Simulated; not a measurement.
## TiC (Fm-3m): energy less the reference against strain, fitted and tested on a withheld row

The database entry behind the starting cell differs from later determinations by our own check (0.1 to 0.3 % short, probably kX units), so it need not match the best structure at ambient conditions.

System: TiC (Fm-3m), 1 C and 1 Ti in the cell. From the study “TiC (Fm-3m): modes against biaxial strain in the (001) plane”.

Method: DFT PBEsol, scalar-relativistic, plane waves, PAW; PAW set soft_1. Settings shared by all rows: cutoff 420 eV, 16×16×16 k-mesh. The PAW files were made for PBE; the program adapts parts of them to the functional of the run, but their partial waves stay those of PBE, an approximation that was not tested in this session. Only the zone centre was solved, so an instability at another wavevector cannot show here.

Stress is positive in compression; energies are extrapolated to zero smearing, and E0 is that at rest; the edges not held and the atoms are relaxed in each cell; all runs use 16×16×16 k points and Methfessel-Paxton smearing of 0.2 eV.

The table, with one value held back:

| strain (%) | energy less the reference (meV/atom) |
| --- | --- |
| -4 | 70.72 |
| -3 | 38.30 |
| -2 | ? |
| -1 | 3.94 |
| 0 | 0.00 |
| 1 | 3.69 |
| 2 | 14.28 |
| 3 | 31.15 |
| 4 | 53.68 |

Fit the rows given and predict the energy less the reference at strain = -2 %.

**Law.** Counted from rest, the energy starts with the square of the strain, and a cubic term holds the first anharmonic part. In symbols, E = c2 x² + c3 x³, x in %, with energy less the reference in meV/atom.

**Fit.** Least squares on 7 rows gives c2 = 3.8793 and c3 = -0.13316.

| strain (%) | computed | fit | computed − fit |
| --- | --- | --- | --- |
| -4 | 70.72 | 70.591 | 0.129 |
| -3 | 38.30 | 38.509 | -0.209 |
| -1 | 3.94 | 4.012 | -0.072 |
| 1 | 3.69 | 3.746 | -0.056 |
| 2 | 14.28 | 14.452 | -0.172 |
| 3 | 31.15 | 31.318 | -0.168 |
| 4 | 53.68 | 53.547 | 0.133 |

The cubic term is negative, so stretching costs less than compression of the same size.

**Prediction.** At strain = -2 % the law predicts 16.582 meV/atom. The computed value is 16.37 meV/atom, 0.212 below the prediction. The row lies between fitted rows, so this is an interpolation. The miss is 1.5 times the rms residual of the fit, 0.144.

Wall times in the study that this comes from, which may hold more runs than are used here (PBEsol, TiC, 2 atoms, k-mesh 16×16×16, cutoff 420 eV), all on 4 threads of AMD EPYC 9R45 (Zen 5), shared host:

| run | runs | wall time |
| --- | --- | --- |
| cell relaxation | 10 | 1.1 to 3.6 s each |
| DFPT phonons | 9 | 2.6 to 6.5 s each |

[Hosts, paths, dates, database ids (printed as entryN), source tags and the programs' standing remarks are cut or masked in the printed files.]
